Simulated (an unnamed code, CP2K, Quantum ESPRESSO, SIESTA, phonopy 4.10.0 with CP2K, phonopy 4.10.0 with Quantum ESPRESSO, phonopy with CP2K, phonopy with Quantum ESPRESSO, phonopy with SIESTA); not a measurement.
**SiC (Moissanite 3C): phonons from several programs**

How far do programs and bases agree on the phonons of SiC (Moissanite 3C)?

Calculated with Quantum ESPRESSO 7.5; DFT PBE, scalar-relativistic, plane waves, SSSP efficiency pseudopotentials (first level).

Report form: the programs' logs are mostly left out.

## (1) The structure

The structure is cubic, space group F-43m (No. 216). The conventional cell has a = 4.358 Å, b = 4.358 Å, c = 4.358 Å, α = 90.00°, β = 90.00°, γ = 90.00°. Nearest to Si lie 4 C at 1.89 Å. Nearest to C lie 4 Si at 1.89 Å. Farther neighbours are not listed.

## (2) A first look

A cheap run with smearing and empty bands tells whether the crystal has a gap, which sets the smearing width and the k meshes later on.

This step: DFT PBE, scalar-relativistic, plane waves, PAW; PAW set soft_1 (unnamed code).

input.yaml

```yaml
crystal:
  lattice:
    - [0.0, 2.179, 2.179]
    - [2.179, 0.0, 2.179]
    - [2.179, 2.179, 0.0]
  atoms:
    - { symbol: Si, position: [0.0, 0.0, 0.0] }
    - { symbol: C, position: [0.25, 0.25, 0.25] }
kpoints:
  mp_grid: { grid: [8, 8, 8] }
hamiltonian:
  xc: pbe
  pseudopotentials: { kind: paw, paw: { folder: soft_1 } }
scf:
  occupations: { method: gaussian, width: 0.1 }
output:
  forces: true
  stress: true
  eigenvalues: true
```

Run with:

```
> dft run input.yaml --threads 4 --pin off --max-ram 9216MiB --backend cpu --events-out ev --progress --plain --runs-dir out
```

Elapsed: 0.29 s, on 4 threads of Arm Neoverse V2, shared host; peak memory 0.24 GiB.

Numbers from this step:

```yaml
pressure: 3.276 GPa
gap_on_the_k_mesh: 1.359 eV
volume_per_atom: 10.35 Å³
```

A gap of 1.4 eV opens on this mesh, so the crystal is taken as an insulator; the start stands at 3.3 GPa.

## (3) Relaxing the cell, Quantum ESPRESSO PBE

A level has its own equilibrium cell, which is sought here; levels that aren't relaxed below take the first one's cell. Plane waves with SSSP efficiency potentials: the basis doesn't move with the atoms and converges with the cutoff.

This step: DFT PBE, scalar-relativistic, plane waves, SSSP efficiency pseudopotentials (Quantum ESPRESSO 7.5).

relax.py

```python
import os
import numpy as np
from ase.io import read, write
from ase.calculators.espresso import Espresso, EspressoProfile
from ase.constraints import FixSymmetry
from ase.optimize import BFGS
from ase.filters import FrechetCellFilter

def calculator(label):
    return Espresso(profile=EspressoProfile(command='mpirun -n 4 pw.x -nk 4', pseudo_dir=os.path.abspath('pseudo')), directory=label,
                    pseudopotentials={'Si': 'Si.upf', 'C': 'C.upf'}, kpts=(10, 10, 10),
                    input_data=dict(ecutwfc=81.0, ecutrho=648.0, occupations='smearing', smearing='gaussian', degauss=0.002, conv_thr=1e-10,
                                    mixing_beta=0.7, electron_maxstep=200, tprnfor=True, tstress=True))

atoms = read('POSCAR')
atoms.set_constraint(FixSymmetry(atoms, symprec=1e-3))
atoms.calc = calculator('relax')
opt = BFGS(FrechetCellFilter(atoms), trajectory='relax.traj')
if not opt.run(fmax=0.002, steps=80):
    raise RuntimeError('relaxation not converged')
print('cell', atoms.cell.cellpar().round(4), 'volume per atom', round(atoms.get_volume() / len(atoms), 4))
```

POSCAR

```
Si C 
 1.0000000000000000
     0.0000000000000000    2.1789999999999998    2.1789999999999998
     2.1789999999999998    0.0000000000000000    2.1789999999999998
     2.1789999999999998    2.1789999999999998    0.0000000000000000
 Si  C  
   1   1
Direct
  0.0000000000000000  0.0000000000000000 -0.0000000000000000
  0.2500000000000000  0.2500000000000000  0.2500000000000000
```

Run with:

```
> python relax.py
```

Step by step:

```csv
step,energy less that of the first step (eV),volume (Å³)
1,0.0000,20.69
2,-0.0019,20.79
3,-0.0037,21.02
4,-0.0037,21.03
```

```csv
"conventional cell, symmetrised",before,after,change
a (Å),4.358,4.381,+0.5 %
b (Å),4.358,4.381,+0.5 %
c (Å),4.358,4.381,+0.5 %
volume (Å³/atom),10.35,10.51,+1.6 %
```

Final coordinates:

```
Si C
1.0
     0.00000    2.19070    2.19070
     2.19070    0.00000    2.19070
     2.19070    2.19070    0.00000
Si C
1 1
Direct
  0.00000 0.00000 0.00000
  0.25000 0.25000 0.25000
```

Worked out from the results:

| Property | Result |
| --- | --- |
| volume per atom | 10.51 Å³ |

The cutoff is raised for this step, since the stress converges more slowly than the forces and a low one would shrink the cell.

## (4) Forces on displaced supercells, Quantum ESPRESSO PBE (own cell)

Moving one atom of a 2×2×2 supercell by 0.02 Å and reading all forces gives a row of force constants; symmetry keeps the number of cells small.

forces.py

```python
import os
import numpy as np
from ase.io import read, write
from ase.calculators.espresso import Espresso, EspressoProfile
from glob import glob

def calculator(label):
    return Espresso(profile=EspressoProfile(command='mpirun -n 4 pw.x -nk 4', pseudo_dir=os.path.abspath('pseudo')), directory=label,
                    pseudopotentials={'Si': 'Si.upf', 'C': 'C.upf'}, kpts=(5, 5, 5),
                    input_data=dict(ecutwfc=60.0, ecutrho=480.0, occupations='smearing', smearing='gaussian', degauss=0.002, conv_thr=1e-10,
                                    mixing_beta=0.7, electron_maxstep=200, tprnfor=True, tstress=False))

forces = []
for name in sorted(glob('POSCAR-*')):
    atoms = read(name, format='vasp')
    atoms.calc = calculator(name.replace('POSCAR', 'disp'))
    forces.append(atoms.get_forces())
    print(name, 'energy', round(atoms.get_potential_energy(), 6), 'eV  largest force', round(float(abs(forces[-1]).max()), 5), 'eV/A', flush=True)
np.save('forces.npy', np.array(forces))
```

POSCAR

```
Si C 
 1.0000000000000000
     0.0000000000000000    2.1907046000000006    2.1907046000000014
     2.1907046000000001    0.0000000000000000    2.1907046000000010
     2.1907046000000001    2.1907046000000006    0.0000000000000000
 Si  C  
   1   1
Direct
  0.0000000000000000 -0.0000000000000000  0.0000000000000000
  0.2499999999999999  0.2500000000000001  0.2500000000000001
```

displace.py

```python
import phonopy
from phonopy.interface.calculator import read_crystal_structure, write_supercells_with_displacements

cell, info = read_crystal_structure('POSCAR', interface_mode='vasp')
ph = phonopy.Phonopy(cell, supercell_matrix=[2, 2, 2], primitive_matrix='P')
ph.generate_displacements(distance=0.02)
write_supercells_with_displacements('vasp', ph.supercell, ph.supercells_with_displacements)
ph.save('phonopy_disp.yaml')
print(len(ph.supercells_with_displacements), 'displaced supercells of', len(ph.supercell), 'atoms')
```

Run with:

```
> python displace.py
> python forces.py
```

The largest force components lie between 0.32 and 0.36 eV/Å. The forces are taken at 60 Ry, well under the cutoff of the relaxation, so they carry a larger basis error.

## (5) From forces to phonons, Quantum ESPRESSO PBE (own cell)

Forces over shifts give the constants, symmetry fills in the rest, and the drift of the forces is removed so that the acoustic modes vanish at Γ. Only wavevectors that fit the supercell are exact.

phonons.py

```python
import numpy as np
import phonopy

ph = phonopy.load('phonopy_disp.yaml', produce_fc=False, is_nac=False)
f = np.load('forces.npy')
ph.forces = f - f.mean(axis=1, keepdims=True)
ph.produce_force_constants()
ph.symmetrize_force_constants()
ph.run_mesh([2, 2, 2], is_gamma_center=True)
for q, w, x in zip(ph.mesh.qpoints, ph.mesh.weights, ph.mesh.frequencies):
    print('q', np.round(q, 4), 'weight', w, 'THz', np.round(x, 3))
ph.run_mesh([15, 15, 15], is_gamma_center=True)
ph.run_thermal_properties(temperatures=[100, 300], cutoff_frequency=0.05)
for t, F, S, C in zip(*ph.thermal_properties.thermal_properties):
    print(f'T {t:.0f} K  F {F:.3f} kJ/mol  S {S:.3f} J/K/mol  Cv {C:.3f} J/K/mol')
```

Run with:

```
> python phonons.py
```

Worked out from the results:

* share of modes beyond 3i cm⁻¹ on the dense interpolated mesh: 0
* lowest frequency on the path: 0 cm⁻¹
* highest optical zone-centre mode (no LO-TO term): 775.8 cm⁻¹
* lowest optical zone-centre mode: 775.8 cm⁻¹
* lowest mode on the q mesh (acoustic ones at the zone centre apart): 258.3 cm⁻¹

No LO-TO term; unit eigenvectors of the mass-weighted matrix. Modes at Γ, with each element's share of the kinetic energy:

```csv
mode,frequency (cm⁻¹),symmetry,Si %,C %
1,0.0,T2,70,30
2,0.0,T2,70,30
3,0.0,T2,70,30
4,775.8,T2,30,70
5,775.8,T2,30,70
6,775.8,T2,30,70
```

Displacements in mode 4 (775.8 cm⁻¹), the largest set to 1:
```
Si1  0.00  0.25 -0.43
C2   0.00 -0.59  1.00
```

Frequencies (cm⁻¹) at each irreducible wavevector; negative means imaginary. Frequencies by wavevector:

```csv
q (fractions),star,mode 1,mode 2,mode 3,mode 4,mode 5,mode 6
0 0 0,1,0,0,0,775.8,775.8,775.8
-0.5 0 0,4,258.3,258.3,600.8,748.4,748.4,813.6
-0.5 -0.5 0,3,360.1,360.1,622.3,741.8,741.8,803.8
```

Phonopy, no LO-TO term. The phonon branches at the labelled points (cm⁻¹):

```csv
point,branch 1,branch 2,branch 3,branch 4,branch 5,branch 6
Γ,0,0,0,776,776,776
halfway,249,249,420,763,763,803
X,360,360,622,742,742,804
halfway,354,393,606,741,747,800
U,334,457,566,740,754,796
jump to K,334,457,566,740,754,796
halfway,198,300,438,756,773,800
Γ,0,0,0,776,776,776
halfway,178,178,406,763,763,804
L,258,258,601,748,748,814
halfway,304,396,569,746,758,798
W,382,462,542,752,752,786
halfway,371,402,592,746,748,796
X,360,360,622,742,742,804
```

The phonon density of states has structure finer than the step of the table below, so its rows give means over 20 cm⁻¹, whole bins alone (the curve runs from -10 to 849 cm⁻¹). Peaks (cm⁻¹: height): C 751.7: 0.0561, 800.3: 0.0406; Si 335.7: 0.00889, 551.8: 0.0119, 751.7: 0.0139, 800.3: 0.00545.

Phonopy on the run's constants, 21x21x21 mesh, Gaussian sigma 6.1 cm-1. The phonon density of states by wavenumber; means over each step; values in 1/cm⁻¹/cell:

```csv
wavenumber (cm⁻¹),C,Si
0,2.7e-6,7.7e-6
20,3.6e-6,1.3e-5
40,3.7e-5,8.6e-5
60,5.2e-5,1.2e-4
80,1.5e-4,3.7e-4
100,1.8e-4,4.3e-4
120,2.8e-4,6.7e-4
140,4.2e-4,0.00103
160,5.1e-4,0.00128
180,6.8e-4,0.00175
200,9.0e-4,0.00238
220,0.00115,0.00317
240,0.00147,0.00421
260,0.00220,0.00657
280,0.00230,0.00730
300,0.00229,0.00779
320,0.00216,0.00798
340,0.00210,0.00854
360,0.00174,0.00772
380,0.00120,0.00521
400,0.00104,0.00447
420,0.00105,0.00467
440,0.00101,0.00465
460,9.6e-4,0.00443
480,5.1e-4,0.00247
500,4.4e-4,0.00243
520,5.3e-4,0.00401
540,6.4e-4,0.00914
560,5.9e-4,0.0110
580,2.6e-4,0.00627
600,7.4e-5,0.00242
620,7.2e-6,4.8e-4
640,0,1.1e-5
660,0,0
680,0,0
700,0,0
720,2.5e-4,6.2e-5
740,0.0254,0.00642
760,0.0458,0.0119
780,0.0141,0.00356
800,0.0321,0.00433
820,0.00545,6.3e-4
```

The lowest mode on the 2×2×2 mesh, acoustic ones at Γ apart, lies at 258 cm⁻¹.

## (6) Relaxing the cell, CP2K PBE DZVP-MOLOPT-SR-GTH

A level has its own equilibrium cell, which is sought here; levels that aren't relaxed below take the first one's cell. Gaussian orbitals (DZVP-MOLOPT-SR-GTH) carry the states and a plane-wave grid the density; both limit the forces.

This step: DFT PBE, Gaussian and plane waves, DZVP-MOLOPT-SR-GTH basis, GTH pseudopotentials (CP2K 2026.2).

relax.py

```python
import os
import numpy as np
from ase.io import read, write
from ase.units import Rydberg
from ase.calculators.cp2k import CP2K
from ase.constraints import FixSymmetry
from ase.optimize import BFGS
from ase.filters import FrechetCellFilter

INP = '''&FORCE_EVAL
 &DFT
  &XC
   &XC_FUNCTIONAL PBE
   &END
  &END
  &MGRID
   REL_CUTOFF 60
  &END
  &QS
   EPS_DEFAULT 1E-12
  &END
  &KPOINTS
   SCHEME MONKHORST-PACK 10 10 10
   GAMMA_CENTERED T
  &END
  &SCF
   EPS_SCF 2E-8
   SCF_GUESS ATOMIC
   ADDED_MOS 8
   &DIAGONALIZATION
   &END
   &MIXING
    METHOD BROYDEN_MIXING
    ALPHA 0.2
    NBUFFER 10
   &END
   &SMEAR
    METHOD FERMI_DIRAC
    ELECTRONIC_TEMPERATURE 300
   &END
  &END
 &END
&END'''

def calculator(label):
    return CP2K(command='mpirun -n 4 cp2k.psmp -s', label=label, xc=None, basis_set='DZVP-MOLOPT-SR-GTH', basis_set_file='BASIS_MOLOPT',
                potential_file='GTH_POTENTIALS', pseudo_potential='GTH-PBE', cutoff=800 * Rydberg, max_scf=200,
                stress_tensor=True, print_level='MEDIUM', inp=INP)

atoms = read('POSCAR')
atoms.set_constraint(FixSymmetry(atoms, symprec=1e-3))
atoms.calc = calculator('relax')
opt = BFGS(FrechetCellFilter(atoms), trajectory='relax.traj')
if not opt.run(fmax=0.002, steps=80):
    raise RuntimeError('relaxation not converged')
print('cell', atoms.cell.cellpar().round(4), 'volume per atom', round(atoms.get_volume() / len(atoms), 4))
```

POSCAR is that of step 4.

Run with:

```
> python relax.py
```

The steps of the relaxation:

```csv
step,energy less that of the first step (eV),volume (Å³)
1,0.0000,21.03
2,-0.0002,20.99
3,-0.0004,20.91
```

```csv
"conventional cell, symmetrised",before,after,change
a (Å),4.381,4.373,-0.2 %
b (Å),4.381,4.373,-0.2 %
c (Å),4.381,4.373,-0.2 %
volume (Å³/atom),10.51,10.45,-0.6 %
```

Final coordinates:

```
Si C
1.0
     0.00000    2.18654    2.18654
     2.18654    0.00000    2.18654
     2.18654    2.18654    0.00000
Si C
1 1
Cartesian
  0.0000 0.0000 0.0000
  1.0933 1.0933 1.0933
```

Worked out from the results:

* volume per atom: 10.45 Å³

Its volume is 0.6 % below that of the first level.

## (7) Displaced cells, CP2K PBE DZVP-MOLOPT-SR-GTH (own cell)

forces.py

```python
import os
import numpy as np
from ase.io import read, write
from ase.units import Rydberg
from ase.calculators.cp2k import CP2K
from glob import glob

INP = '''&FORCE_EVAL
 &DFT
  &XC
   &XC_FUNCTIONAL PBE
   &END
  &END
  &MGRID
   REL_CUTOFF 60
  &END
  &QS
   EPS_DEFAULT 1E-12
  &END
  &KPOINTS
   SCHEME MONKHORST-PACK 2 2 2
   GAMMA_CENTERED T
  &END
  &SCF
   EPS_SCF 2E-8
   SCF_GUESS ATOMIC
   ADDED_MOS 32
   &DIAGONALIZATION
   &END
   &MIXING
    METHOD BROYDEN_MIXING
    ALPHA 0.2
    NBUFFER 10
   &END
   &SMEAR
    METHOD FERMI_DIRAC
    ELECTRONIC_TEMPERATURE 300
   &END
  &END
 &END
&END'''

def calculator(label):
    return CP2K(command='mpirun -n 4 cp2k.psmp -s', label=label, xc=None, basis_set='DZVP-MOLOPT-SR-GTH', basis_set_file='BASIS_MOLOPT',
                potential_file='GTH_POTENTIALS', pseudo_potential='GTH-PBE', cutoff=800 * Rydberg, max_scf=200,
                stress_tensor=False, print_level='MEDIUM', inp=INP)

forces = []
for name in sorted(glob('POSCAR-*')):
    atoms = read(name, format='vasp')
    atoms.calc = calculator(name.replace('POSCAR', 'disp'))
    forces.append(atoms.get_forces())
    print(name, 'energy', round(atoms.get_potential_energy(), 6), 'eV  largest force', round(float(abs(forces[-1]).max()), 5), 'eV/A', flush=True)
    atoms.calc.close()
np.save('forces.npy', np.array(forces))
```

POSCAR

```
Si C 
 1.0000000000000000
     0.0000000000000000    2.1865411000000003    2.1865410999999999
     2.1865410999999995    0.0000000000000000    2.1865411000000003
     2.1865410999999995    2.1865410999999999    0.0000000000000000
 Si  C  
   1   1
Direct
  0.0000000000000000  0.0000000000000000  0.0000000000000000
  0.2500000000000001  0.2500000000000000  0.2500000000000000
```

displace.py is that of step 4.

Run with:

```
> python displace.py
> python forces.py
```

Numbers from this step:

- net force left over, by displaced cell: 0, 8.00e-5 eV/Å

The largest force components lie between 0.32 and 0.37 eV/Å.

## (8) From forces to phonons, CP2K PBE DZVP-MOLOPT-SR-GTH (own cell)

phonons.py is that of step 5.

Run with:

```
> python phonons.py
```

Worked out from the results:

```
highest optical zone-centre mode (no LO-TO term)                   : 785.3 cm⁻¹
lowest optical zone-centre mode                                    : 785.3 cm⁻¹
lowest mode on the q mesh (acoustic ones at the zone centre apart) : 262.8 cm⁻¹
```

No LO-TO term; unit eigenvectors of the mass-weighted matrix. The modes at Γ (shares of kinetic energy by element, %):

```csv
mode,frequency (cm⁻¹),symmetry,Si %,C %
1,0.0,T2,70,30
2,0.0,T2,70,30
3,0.0,T2,70,30
4,785.3,T2,30,70
5,785.3,T2,30,70
6,785.3,T2,30,70
```

Frequencies (cm⁻¹) at each irreducible wavevector; negative means imaginary. Frequencies by wavevector:

```csv
q (fractions),star,mode 1,mode 2,mode 3,mode 4,mode 5,mode 6
0 0 0,1,0,0,0,785.3,785.3,785.3
-0.5 0 0,4,262.8,262.8,610.6,740.8,740.8,824.2
-0.5 -0.5 0,3,373.2,373.2,639.7,732.1,732.1,796
```

Phonopy, no LO-TO term. Phonon branches along the path, in cm⁻¹:

```csv
point,branch 1,branch 2,branch 3,branch 4,branch 5,branch 6
Γ,0,0,0,785,785,785
halfway,254,254,427,765,765,807
X,373,373,640,732,732,796
halfway,366,407,623,731,739,792
U,345,472,579,729,749,788
jump to K,345,472,579,729,749,788
halfway,199,306,446,754,774,807
Γ,0,0,0,785,785,785
halfway,179,179,413,765,765,815
L,263,263,611,741,741,824
halfway,312,406,580,737,753,798
W,394,481,554,744,746,776
halfway,383,416,607,737,739,788
X,373,373,640,732,732,796
```

The phonon density of states has structure finer than the step of the table below, so its rows give means over 50 cm⁻¹, whole bins alone (the curve runs from -10 to 860 cm⁻¹). Peaks (cm⁻¹: height): C 750.4: 0.0416, 799.6: 0.0256; Si 340.1: 0.00825, 564.4: 0.0113, 744.9: 0.0106, 805.1: 0.0041.

Phonopy on the run's constants, 21x21x21 mesh, Gaussian sigma 6.2 cm-1. The phonon density of states by wavenumber; means over each step; values in 1/cm⁻¹/cell:

```csv
wavenumber (cm⁻¹),C,Si
50,4.9e-5,1.2e-4
100,2.0e-4,4.9e-4
150,4.5e-4,0.00110
200,8.5e-4,0.00220
250,0.00172,0.00483
300,0.00222,0.00711
350,0.00195,0.00781
400,0.00115,0.00497
450,9.8e-4,0.00445
500,6.0e-4,0.00296
550,6.4e-4,0.00794
600,2.4e-4,0.00474
650,5.2e-6,2.1e-4
700,6.0e-4,1.5e-4
750,0.0293,0.00792
800,0.0185,0.00294
```

The highest mode goes from 814 cm⁻¹ in the first level to 825 cm⁻¹, in a cell 0.6 % smaller, which alone would push it that way.

## (9) Side by side: Quantum ESPRESSO PBE SSSP efficiency 60 (own cell) and CP2K PBE DZVP-MOLOPT-SR-GTH 800 (own cell)

Modes are matched by rank at each shared wavevector, so modes of unlike symmetry can be paired where their order differs.

Numbers from this step:

* root-mean-square difference: 10.1 cm⁻¹
* largest difference: 17.42 cm⁻¹
* root-mean-square difference on the path: 9.3 cm⁻¹
* largest difference on the path: 18.8 cm⁻¹

The 12 of 15 modes that differ most. Frequencies side by side:

```csv
q (reciprocal lattice),mode,Quantum ESPRESSO PBE SSSP efficiency 60 (own cell) (cm⁻¹),CP2K PBE DZVP-MOLOPT-SR-GTH 800 (own cell) (cm⁻¹)
0 0 0,4,775.8,785.3
0 0 0,5,775.8,785.3
0 0 0,6,775.8,785.3
-0.5 0 0,3,600.8,610.6
-0.5 0 0,4,748.4,740.8
-0.5 0 0,6,813.6,824.2
-0.5 -0.5 0,1,360.1,373.2
-0.5 -0.5 0,2,360.1,373.2
-0.5 -0.5 0,3,622.3,639.7
-0.5 -0.5 0,4,741.8,732.1
-0.5 -0.5 0,5,741.8,732.1
-0.5 -0.5 0,6,803.8,796
```

Lines: Quantum ESPRESSO PBE SSSP efficiency 60 (own cell). The phonon branches at the labelled points (cm⁻¹):

(Unchanged from step 5.)

The same for CP2K PBE DZVP-MOLOPT-SR-GTH 800 (own cell):

```csv
point,branch 1,branch 2,branch 3,branch 4,branch 5,branch 6
Γ,0,0,0,785,785,785
X,373,373,640,732,732,796
U,345,472,579,729,749,788
K,345,472,579,729,749,788
Γ,0,0,0,785,785,785
L,263,263,611,741,741,824
W,394,481,554,744,746,776
X,373,373,640,732,732,796
```

Differences on the mesh leave out the acoustic modes at Γ and count each listed wavevector once.

The largest difference on the solved modes is 17.4 cm⁻¹, 2.1 % of the first level's highest frequency, between 622 and 640 cm⁻¹ as paired by rank.

(Continued in part 2 of 2.)

[Host names and launcher messages were left out of these logs when they were recorded.]

[Logs are printed without paths, hosts, clocks, repeated set-up lines and the standing remarks that a program may print on its own settings, such as how far it seeks lower states.]

[Hosts, paths, dates, database ids (printed as entryN), source tags and the programs' standing remarks are cut or masked in the printed files.]
